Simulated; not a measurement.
## Magnetic state of MnHg from several starts

Wanted: the moments of MnHg and the energy of each order that was tried.

Main program and level: unnamed code; PBEsol; plane-wave spin-polarised DFT, collinear, default PAW files, self-consistent single point.

**1. The structure**

Symmetry: P4/mmm, No. 123, tetragonal system. The conventional cell has a = 3.288 Å, b = 3.288 Å, c = 3.313 Å, α = 90.00°, β = 90.00°, γ = 90.00°. Nearest to Mn lie 8 Hg at 2.85 Å. Nearest to Hg lie 8 Mn at 2.85 Å. Farther neighbours are not listed.

As a file:

```cif
data_structure
_symmetry_space_group_name_H-M 'P 1'
_symmetry_Int_Tables_number 1
_cell_length_a 3.2880
_cell_length_b 3.2880
_cell_length_c 3.3130
_cell_angle_alpha 90.000
_cell_angle_beta 90.000
_cell_angle_gamma 90.000
_cell_volume 35.82
loop_
_atom_site_label
_atom_site_type_symbol
_atom_site_fract_x
_atom_site_fract_y
_atom_site_fract_z
_atom_site_occupancy
Mn1 Mn 0.50000 0.50000 0.50000 1
Hg2 Hg 0.00000 0.00000 0.00000 1
```

**2. Order 1, typed as ferro +**

The density is converged from the given moments; the state reached depends on that start.

All moments start parallel, the simplest order.

Contents of input.yaml:

```yaml
crystal:
  lattice:
    - [3.288, 0.0, 0.0]
    - [0.0, 3.288, 0.0]
    - [0.0, 0.0, 3.313]
  atoms:
    - { symbol: Mn, position: [0.5, 0.5, 0.5], spin: 3.5 }
    - { symbol: Hg, position: [0.0, 0.0, 0.0] }
magnetization:
  spin_polarized: true
kpoints:
  mp_grid: { grid: [12, 12, 12] }
hamiltonian:
  xc: pbesol
scf:
  occupations: { method: fermi_dirac, width: 0.1 }
  lower_state_search: "off"
checkpoint:
  write: ground.run
  compress: false
  write_wavefunctions: false
  write_every: 100000
```

Started as:

```bash
$ dft run input.yaml --threads 2 --pin off --max-ram 5120MiB --backend cpu --events-out ev --progress --plain --runs-dir out
```

Numbers of over 12 decimals in the logs are rounded to 6 here.

Log:

```text
Engine: dft, aarch64-unknown-linux-gnu
Pseudopotentials: kind: paw
Pseudopotential: Mn, paw, valence charge 15, recommended cutoff 420 eV (normal), Mn.paw
Pseudopotential: Hg, paw, valence charge 20, recommended cutoff 420 eV (normal), Hg.paw
Functional definition: PBEsol
  exchange = pbesol_x
  correlation = pbesol_c
Crystal: 2 atoms, lattice volume = 35.817 Å³
Basis set: ecut = 420 eV, 739 PW (Γ)
Bands: 24, of which v1, the nominal top of the filled ones, is band 18 counted from 1 (17 counted from 0)
Symmetry: 16 space group operations
Space group: P4/mmm (ITA 123), of the structure as read, at distance tolerance 3.3e-5 Å
Magnetic group: BNS 123.339 (UNI 999), of the structure as read, at distance tolerance 3.3e-5 Å
k-points: 196 of 1728
Non-local potential: Mn, projectors of the file, l = 0: 3, l = 1: 2, l = 2: 3, l = 3: 1
Non-local potential: Hg, projectors of the file, l = 0: 3, l = 1: 2, l = 2: 2, l = 3: 1
PAW form: soft (Blöchl's): semilocal exchange-correlation on the pseudo side does not see the compensation charge
PAW frozen core: Mn, regenerated for the run's functional, and the local potential with it (the file was generated under x = pbe(κ = 0.804, μ = 0.219515), c = pbe(β = 0.066725))
PAW frozen core: Hg, regenerated for the run's functional, and the local potential with it (the file was generated under x = pbe(κ = 0.804, μ = 0.219515), c = pbe(β = 0.066725))
PAW one-centre angular grid: Mn, 590 points (default); XC on 64 Gauss nodes
PAW one-centre angular grid: Hg, 590 points (default); XC on 64 Gauss nodes
Initial density: superposition of atomic densities (chi_scale 0.1, normalization cell)
Starting moments: Σ|m| = 3.5 μB on 1 of 2 sites
Initial wavefunctions: pseudopotential atomic-orbital guess
Functional: x = pbesol(κ = 0.804, μ = 0.123457), c = pbesol(β = 0.046)
SCF iter   1: F=—  HF=-17537.079125 eV  |F-HF|=—  |Δ(HF+E_count)|=         —  Δρ=6.54e-2 (↑6.54e-2 ↓4.96e-2)  dr2=6.34e0  dr2_m=4.89e-2  M=3.367 μB ∫|m|=3.520 μB  β_m=0.30  ethr=3.10e-3  ⟨swp⟩=4.3  Hψ=33871  notcnv=0
preconditioner: auto → Kerker (q_TF=auto, 2.718 Å⁻¹)  [metal: Δε(μ)=0.005 eV  Ē_g=9.691 eV  σ=0.100 eV  W_gap=0.01  n_scr=18 (ndim 8)  ℏωp=27.0 eV  f_vac=0.000  D(μ)=2.78/eV (n_scr^D=26)]
spin=Collinear: Kerker preconditioning applied to the charge; magnetization (m = ρ↑ − ρ↓) channel mixes plain (no charge-response kernel on spin).
SCF iter   2: F=—  HF=-17536.296021 eV  |F-HF|=—  |Δ(HF+E_count)|=   7.83e-1  Δρ=2.51e-2 (↑2.51e-2 ↓2.41e-2)  dr2=8.83e-1  dr2_m=8.60e-2  M=3.588 μB ∫|m|=3.752 μB  β_m=0.30  ethr=3.10e-3  ⟨swp⟩=2.3  Hψ=16799  notcnv=0  defer=107
Mixer restart at iter 2: flushing history
spin-set hold released at iteration 2 (the charge has settled, or the pull on large starting moments outlasts its swing): the magnetisation degrees of freedom join the quasi-Newton model from the next iteration; the mixer history was flushed
SCF iter   3: F=—  HF=-17536.163174 eV  |F-HF|=—  |Δ(HF+E_count)|=   1.33e-1  Δρ=1.98e-2 (↑1.91e-2 ↓1.98e-2)  dr2=4.01e-1  dr2_m=7.21e-2  M=3.639 μB ∫|m|=3.819 μB  β_m=0.65  ethr=2.52e-3  ⟨swp⟩=2.0  Hψ=13854  notcnv=0  defer=82
SCF iter   4: F=—  HF=-17536.067336 eV  |F-HF|=—  |Δ(HF+E_count)|=   9.58e-2  Δρ=8.21e-3 (↑8.21e-3 ↓6.64e-3)  dr2=7.20e-3  dr2_m=1.60e-2  M=3.780 μB ∫|m|=4.000 μB  β_m=0.82  ethr=1.14e-3  ⟨swp⟩=2.2  Hψ=15499  notcnv=0  defer=83
SCF iter   5: F=—  HF=-17536.080564 eV  |F-HF|=—  |Δ(HF+E_count)|=   1.32e-2  Δρ=6.29e-3 (↑5.74e-3 ↓6.29e-3)  dr2=4.61e-2  dr2_m=2.84e-4  M=3.852 μB ∫|m|=4.077 μB  β_m=0.82  ethr=2.06e-5  ⟨swp⟩=2.0  Hψ=21329  notcnv=0  defer=76
SCF iter   6: F=—  HF=-17536.071919 eV  |F-HF|=—  |Δ(HF+E_count)|=   8.65e-3  Δρ=1.62e-3 (↑1.62e-3 ↓5.64e-4)  dr2=7.14e-4  dr2_m=1.65e-4  M=3.842 μB ∫|m|=4.069 μB  β_m=0.86  ethr=2.06e-5  ⟨swp⟩=2.0  Hψ=18285  notcnv=0  defer=76
SCF iter   7: F=—  HF=-17536.071934 eV  |F-HF|=—  |Δ(HF+E_count)|=   1.55e-5  Δρ=6.16e-4 (↑6.16e-4 ↓4.13e-4)  dr2=2.49e-4  dr2_m=4.69e-6  M=3.844 μB ∫|m|=4.070 μB  β_m=0.93  ethr=2.04e-6  ⟨swp⟩=2.2  Hψ=13745  notcnv=0  defer=76
SCF iter   8: F=—  HF=-17536.071905 eV  |F-HF|=—  |Δ(HF+E_count)|=   2.96e-5  Δρ=1.18e-4 (↑6.57e-5 ↓1.18e-4)  dr2=1.30e-5  dr2_m=3.84e-7  M=3.846 μB ∫|m|=4.072 μB  β_m=0.97  ethr=7.12e-7  ⟨swp⟩=1.9  Hψ=10803  notcnv=0  defer=76
SCF iter   9: F=—  HF=-17536.071904 eV  |F-HF|=—  |Δ(HF+E_count)|=   1.06e-6  Δρ=3.46e-5 (↑3.46e-5 ↓3.43e-5)  dr2=1.76e-6  dr2_m=1.55e-8  M=3.846 μB ∫|m|=4.072 μB  β_m=0.98  ethr=3.72e-8  ⟨swp⟩=1.1  Hψ=9449  notcnv=0  defer=76
iter 10 met the thresholds in force, and the SCF goes on: an eigenvalue changes by 0.53 meV, over its tolerance of 0.50 meV (output.eigenvalues, Limitations)
SCF iter  10: F=-17536.071903 eV  HF=-17536.071903 eV  |F-HF|=8.19e-9  |Δ(HF+E_count)|=   2.37e-7  Δρ=5.40e-6 (↑3.74e-6 ↓5.40e-6)  dr2=1.97e-8  dr2_m=5.10e-10  M=3.846 μB ∫|m|=4.072 μB  β_m=0.99  ethr=2.86e-10  ⟨swp⟩=1.9  Hψ=25504  notcnv=0
SCF iter  11: F=-17536.071903 eV  HF=-17536.071903 eV  |F-HF|=3.35e-10  |Δ(HF+E_count)|=  8.88e-10  Δρ=9.84e-7 (↑9.84e-7 ↓9.76e-7)  dr2=1.04e-9  dr2_m=1.29e-11  M=3.846 μB ∫|m|=4.072 μB  ethr=5.61e-11  ⟨swp⟩=1.0  Hψ=25199  notcnv=0
SCF 1 converged in 11 iterations: F = -17536.071903 eV  dr2 = 1.04e-9
  greatest PAW one-centre occupation: 1.003 electrons in one spin orbital (limit 2), on the Mn atom at site 0 (counted from 0), in its partial waves of l = 1
SCF converged after 11 iterations
an eigenvalue changed by more than its tolerance at an iteration that met the thresholds in force, so the SCF went on 1 time: the last check found none over its tolerance
Magnetization: 3.8456 μB (19.4228 up, 15.5772 down)
Absolute magnetization: 4.0763 μB (∫|ρ↑−ρ↓|, with the PAW one-centre terms)
Spin contamination: 0.1329 ħ² per cell (⟨S²⟩ above its minimum at these occupations)
Per-site moments (μB) at R_I (Å): [(3.804573, 1.177575), (-0.023632, 1.177575)]
Free energy (F): -17536.071903 eV
Harris-Foulkes:  -17536.071903 eV  (|F-HF|=3.35e-10)
Internal energy: -17536.017878 eV  (E = F + TS)
E sigma→0 (E₀):  -17536.044891 eV
Entropy (-TS):   -0.054025 eV (-27.013 meV/atom)
Fermi energy:    16.383558 eV
--- Per-component energies (eV) ---
  E_band       = -588.604211
  E_kinetic    = 904.879952
  E_local      = -4207.725727  (includes V_loc(G=0)·N_el)
  E_nonlocal   = 325.317427
  E_hartree    = 1770.555899
  E_xc         = -330.502324
  E_vxc        = -405.064309  (∫ρ·V_xc dr)
  E_paw        = -11074.819345  (= ΣΔE_a)
  E_vpaw       = -747.124127  (= ΣTr[D̂ρ^β])
  E_aug_tail   = 0.000896  (compensation charges beyond the density's cutoff)
  E_ewald      = -4924.222958
  E_core_change = 0.498302  (= ΣΔE_core)
  E_smearing   = -0.054025  (= −TS)
  E_closure    = 0.000000  (closes the sum)
  Σ components = -17536.071903   (vs F -17536.071903, Δ=0.00e0)
```

Wall time 8.8 s (2 threads of Arm Neoverse V2, shared host); peak memory 0.48 GiB; 17 s of CPU time.

In the SCF lines HF is the Harris–Foulkes energy and dr2 the Hartree energy of the density residual, in eV; the loop may stop once dr2 is under the threshold and the program's other checks hold. Hψ counts applications of the Hamiltonian.

Site moment by atom:

| atom | site moment (μB) |
| --- | --- |
| Mn1 | 3.80 |
| Hg2 | -0.02 |

The run ends ferromagnetic, with moments up to 3.80 μB.

**3. Run 2 (antiferro q=(1/2,1/2,1/2) +−)**

Wavevectors q are in fractions of the reciprocal vectors of the first cell as typed.

Now an order with opposed moments, at the same cutoff and smearing.

The cell is doubled to 4 atoms to hold this order.

input.yaml, the sections that differ from step 2:

```yaml
crystal:
  lattice:
    - [6.576, 0.0, 0.0]
    - [3.288, 3.288, 0.0]
    - [3.288, 0.0, 3.313]
  atoms:
    - { symbol: Mn, position: [0.75, 0.5, 0.5], spin: 3.5 }
    - { symbol: Mn, position: [0.25, 0.5, 0.5], spin: -3.5 }
    - { symbol: Hg, position: [0.0, 0.0, 0.0] }
    - { symbol: Hg, position: [0.5, 0.0, 0.0] }
kpoints:
  mp_grid: { grid: [6, 12, 12] }
# magnetization, hamiltonian, scf, checkpoint: as in step 2
```

Log:

```text
[...]
Crystal: 4 atoms, lattice volume = 71.633 Å³
Basis set: ecut = 420 eV, 1411 PW (Γ)
Bands: 47, of which v1, the nominal top of the filled ones, is band 35 counted from 1 (34 counted from 0)
[... 1 set-up line left out ...]
[...]
k-points: 100 of 864
[...]
Starting moments: Σ|m| = 7 μB on 2 of 4 sites
Starting magnetic order: antiferromagnet; a translation exchanges its spin sublattices: spin-degenerate at every k-point
[...]
the translation (0.5, 0, 0) carries every atom to within crystal.symmetry.tolerance of an atom of its element with the starting moment reversed, but both spin channels are solved: the dense FFT box has an odd point count along it
SCF iter   1: F=—  HF=-35074.221335 eV  |F-HF|=—  |Δ(HF+E_count)|=         —  Δρ=5.56e-2 (↑5.56e-2 ↓5.56e-2)  dr2=1.16e1  dr2_m=1.07e-1  M=-0.000 μB ∫|m|=7.166 μB  β_m=0.30  ethr=3.10e-3  ⟨swp⟩=4.6  Hψ=29610  notcnv=0  defer=188
[...]
SCF iter  11: F=-35072.344298 eV  HF=-35072.344298 eV  |F-HF|=2.47e-10  |Δ(HF+E_count)|=   9.64e-8  Δρ=1.34e-6 (↑1.34e-6 ↓1.16e-6)  dr2=2.34e-9  dr2_m=2.12e-10  M=0.000 μB ∫|m|=8.194 μB  ethr=1.43e-10  ⟨swp⟩=1.9  Hψ=23249  notcnv=0
SCF 1 converged in 11 iterations: F = -35072.344298 eV  dr2 = 2.34e-9
[...]
SCF converged after 11 iterations
Magnetization: 0.0000 μB (35.0000 up, 35.0000 down)
Absolute magnetization: 8.2180 μB (∫|ρ↑−ρ↓|, with the PAW one-centre terms)
[...]
Per-site moments (μB) at R_I (Å): [(3.839427, 1.177575), (-3.839426, 1.177575), (2.494941773340275e-8, 1.177575), (2.494941827280955e-8, 1.177575)]
Free energy (F): -35072.344298 eV
[...]
Internal energy: -35072.266133 eV  (E = F + TS)
E sigma→0 (E₀):  -35072.305216 eV
Entropy (-TS):   -0.078166 eV (-19.541 meV/atom)
Fermi energy:    16.413939 eV
[...]
```

Run time: 17 s. Hardware: 2 threads; peak memory 0.67 GiB; 33 s of CPU time.

Site moment by atom:

```
atom  site moment (μB)
 Mn1              3.84
 Mn2             -3.84
 Hg3              0.00
 Hg4              0.00
```

The run ends antiferromagnetic, with moments up to 3.84 μB, 50.1 meV an atom below the first run in free energy.

**4. Order 3, typed as antiferro q=(1/2,1/2,0) +−**

The density is converged from the given moments; the state reached depends on that start.

The cell is doubled to 4 atoms to hold this order.

This run holds the same structure in another cell (c 4.668 → 3.313 Å, α 60.1 → 90.0°, β 45.2 → 90.0°).

input.yaml, the sections that differ from step 3:

```yaml
crystal:
  lattice:
    - [6.576, 0.0, 0.0]
    - [3.288, 3.288, 0.0]
    - [0.0, 0.0, 3.313]
  atoms:
    - { symbol: Mn, position: [0.0, 0.5, 0.5], spin: 3.5 }
    - { symbol: Mn, position: [0.5, 0.5, 0.5], spin: -3.5 }
    - { symbol: Hg, position: [0.0, 0.0, 0.0] }
    - { symbol: Hg, position: [0.5, 0.0, 0.0] }
# magnetization, kpoints, hamiltonian, scf, checkpoint: as in step 3
```

Log:

```text
[...]
Crystal: 4 atoms, lattice volume = 71.633 Å³
Basis set: ecut = 420 eV, 1419 PW (Γ)
Bands: 47, of which v1, the nominal top of the filled ones, is band 35 counted from 1 (34 counted from 0)
[... 1 set-up line left out ...]
[...]
k-points: 112 of 864
[...]
Starting moments: Σ|m| = 7 μB on 2 of 4 sites
[...]
Absolute magnetization: 8.0792 μB (∫|ρ↑−ρ↓|, with the PAW one-centre terms)
[...]
Per-site moments (μB) at R_I (Å): [(3.835652, 1.177575), (-3.835667, 1.177575), (-6.641156856238427e-7, 1.177575), (-6.641156850317527e-7, 1.177575)]
Free energy (F): -35072.014577 eV
[...]
Internal energy: -35071.904978 eV  (E = F + TS)
E sigma→0 (E₀):  -35071.959778 eV
Entropy (-TS):   -0.109599 eV (-27.400 meV/atom)
Fermi energy:    16.302814 eV
[...]
[key lines of the parts left out:]
SCF converged after 11 iterations
Magnetization: -0.0000 μB (35.0000 up, 35.0000 down)
```

It took 17 s on 2 threads; peak memory 0.72 GiB.

Site moment by atom:

```csv
atom,site moment (μB)
Mn1,3.84
Mn2,-3.84
Hg3,0.00
Hg4,0.00
```

The run ends antiferromagnetic, with moments up to 3.84 μB, 32.3 meV an atom above the first run in free energy.

**5. Start 4: antiferro q=(0,1/2,1/2) +−**

The cell is doubled to 4 atoms to hold this order.

This run holds the same structure in another cell (a 6.576 → 3.288 Å, b 4.650 → 6.576 Å, c 3.313 → 4.668 Å, α 90.0 → 45.2°, γ 45.0 → 90.0°).

input.yaml, the sections that differ from step 4:

```yaml
crystal:
  lattice:
    - [3.288, 0.0, 0.0]
    - [0.0, 6.576, 0.0]
    - [0.0, 3.288, 3.313]
  atoms:
    - { symbol: Mn, position: [0.5, 0.0, 0.5], spin: 3.5 }
    - { symbol: Mn, position: [0.5, 0.5, 0.5], spin: -3.5 }
    - { symbol: Hg, position: [0.0, 0.0, 0.0] }
    - { symbol: Hg, position: [0.0, 0.5, 0.0] }
kpoints:
  mp_grid: { grid: [12, 6, 12] }
# magnetization, hamiltonian, scf, checkpoint: as in step 4
```

Log:

```text
[...]
Crystal: 4 atoms, lattice volume = 71.633 Å³
Basis set: ecut = 420 eV, 1423 PW (Γ)
Bands: 47, of which v1, the nominal top of the filled ones, is band 35 counted from 1 (34 counted from 0)
Symmetry: 8 space group operations
[...]
k-points: 175 of 864
[...]
Starting moments: Σ|m| = 7 μB on 2 of 4 sites
[...]
Absolute magnetization: 8.0739 μB (∫|ρ↑−ρ↓|, with the PAW one-centre terms)
[...]
Per-site moments (μB) at R_I (Å): [(3.834118, 1.177575), (-3.834122, 1.177575), (-1.6047412484916396e-7, 1.177575), (-1.6047412502229615e-7, 1.177575)]
Free energy (F): -35072.017328 eV
[...]
Internal energy: -35071.910186 eV  (E = F + TS)
E sigma→0 (E₀):  -35071.963757 eV
Entropy (-TS):   -0.107142 eV (-26.786 meV/atom)
Fermi energy:    16.299795 eV
[...]
[key lines of the parts left out:]
SCF converged after 11 iterations
Magnetization: -0.0000 μB (35.0000 up, 35.0000 down)
```

The job ended after 27 s (2 threads; peak memory 0.93 GiB).

The run ends antiferromagnetic, with moments up to 3.83 μB, 31.6 meV an atom above the first run in free energy.

**6. Start 5: antiferro q=(0,0,1/2) +−**

The cell is doubled to 4 atoms to hold this order.

This run holds the same structure in another cell (b 6.576 → 3.288 Å, c 4.668 → 6.626 Å, α 45.2 → 90.0°).

input.yaml, the sections that differ from step 5:

```yaml
crystal:
  lattice:
    - [3.288, 0.0, 0.0]
    - [0.0, 3.288, 0.0]
    - [0.0, 0.0, 6.626]
  atoms:
    - { symbol: Mn, position: [0.5, 0.5, 0.25], spin: 3.5 }
    - { symbol: Mn, position: [0.5, 0.5, 0.75], spin: -3.5 }
    - { symbol: Hg, position: [0.0, 0.0, 0.0] }
    - { symbol: Hg, position: [0.0, 0.0, 0.5] }
kpoints:
  mp_grid: { grid: [12, 12, 6] }
# magnetization, hamiltonian, scf, checkpoint: as in step 5
```

Log:

```text
[...]
Crystal: 4 atoms, lattice volume = 71.633 Å³
Basis set: ecut = 420 eV, 1447 PW (Γ)
Bands: 47, of which v1, the nominal top of the filled ones, is band 35 counted from 1 (34 counted from 0)
[... 1 set-up line left out ...]
[...]
k-points: 112 of 864
[...]
Starting moments: Σ|m| = 7 μB on 2 of 4 sites
[...]
Absolute magnetization: 8.1697 μB (∫|ρ↑−ρ↓|, with the PAW one-centre terms)
[...]
Per-site moments (μB) at R_I (Å): [(3.821226, 1.177575), (-3.821212, 1.177575), (4.4934031162905107e-7, 1.177575), (4.4934031140702245e-7, 1.177575)]
Free energy (F): -35072.235046 eV
[...]
Internal energy: -35072.129152 eV  (E = F + TS)
E sigma→0 (E₀):  -35072.182099 eV
Entropy (-TS):   -0.105894 eV (-26.473 meV/atom)
Fermi energy:    16.413876 eV
[...]
[key lines of the parts left out:]
SCF converged after 12 iterations
Magnetization: 0.0000 μB (35.0000 up, 35.0000 down)
```

It took 17 s on 2 threads; peak memory 0.71 GiB.

The run ends antiferromagnetic, with moments up to 3.82 μB, 22.8 meV an atom below the first run in free energy.

**7. Energies of the orders**

Lowest of the starts tried; no proof of the ground state. Ranking, by row:

```csv
typed order,final state,order kept,energy over the lowest (meV an atom),energy (meV a magnetic atom),largest moment (μB),net moment (μB a cell),atoms
"antiferro q=(1/2,1/2,1/2) +-",antiferromagnetic,yes,0,0,3.839,0,4
"antiferro q=(0,0,1/2) +-",antiferromagnetic,yes,27.31,54.63,3.821,0,4
ferro +,ferromagnetic,yes,50.12,100.2,3.805,3.846,2
"antiferro q=(0,1/2,1/2) +-",antiferromagnetic,yes,81.74,163.5,3.834,0,4
"antiferro q=(1/2,1/2,0) +-",antiferromagnetic,yes,82.43,164.9,3.836,0,4
```

**8. Do the couplings give these energies?**

Couplings from a run on the lowest state (constrained moments), for some of the shells:

```
 pair  distance (Å)  mean J (meV)  range within the shell (meV)
Mn–Mn          3.29          6.77                             0
Mn–Mn          3.31          6.28                             0
Mn–Mn          4.65          9.37                             0
Mn–Mn          4.67          9.27                             0
Mn–Mn          5.71         -6.47                             0
Mn–Mn          6.58          1.17                             0
Mn–Mn          6.63          1.07                             0
Mn–Mn          7.35          1.27                             0
Mn–Mn          7.36          1.13                             0
Mn–Mn          7.40          1.08                             0
Mn–Mn          8.06         -1.20                             0
Mn–Mn          8.09         -1.10                             0
```

With E = −Σ J e·e over ordered pairs, summed pair by pair out to 11.88 Å, the orders cost (meV a magnetic atom):

```
                 typed order  self-consistent  from the couplings
antiferro q=(1/2,1/2,1/2) +-              0.0                 0.0
    antiferro q=(0,0,1/2) +-             54.6                32.9
                     ferro +            100.2               -17.6
  antiferro q=(0,1/2,1/2) +-            163.5               171.3
  antiferro q=(1/2,1/2,0) +-            164.9               168.9
```

**9. Results**

```yaml
lowest_state_found: antiferromagnetic (typed antiferro q=(1/2,1/2,1/2) +−)
largest_site_moment_in_that_state: 3.84 μB
net_moment_a_cell_in_that_state: 0 μB
next_state: antiferromagnetic, 54.6 meV a magnetic atom higher
```

In words: Of the runs that finished, the antiferromagnetic state from the start «antiferro q=(1/2,1/2,1/2) +−» lies lowest, with moments up to 3.84 μB, 55 meV a magnetic atom below the next, another antiferromagnetic state. The moments on Mn change by no more than 1 % between the orders, so they keep their size. A coupling run on the lowest state with moments reads a negative rotation (-59 meV a cell at q = (0.00, 0.00, 0.25) of its cell, a point of a coarse mesh), so another order, collinear or not, may lie lower; for orders in the ranking the self-consistent energies outweigh this reading. The couplings rank the orders otherwise than the self-consistent runs; why was not tested.

What this leaves open: Only free energies at a smearing of 0.1 eV are compared; with states at the Fermi level the differences shift at zero width. Only the starts of this study were tried; further patterns, canted and longer-period orders are not in the ranking. The cell is a database entry; whether it is the phase that this substance takes at low temperature was not checked, so the results belong to this structure alone. The program's own search for lower states was off in the run that this rests on.

[Logs and program files are shortened in this print: banners, set-up blocks, solver, clock and traceback lines can be left out without a mark of their own.]

[Logs are printed without paths, hosts, clocks, repeated set-up lines and the standing remarks that a program may print on its own settings, such as how far it seeks lower states.]

[Hosts, paths, dates, database ids (printed as entryN), source tags and the programs' standing remarks are cut or masked in the printed files.]

[Where a cell is said to come from a database of computed structures, the database is the Materials Project.]
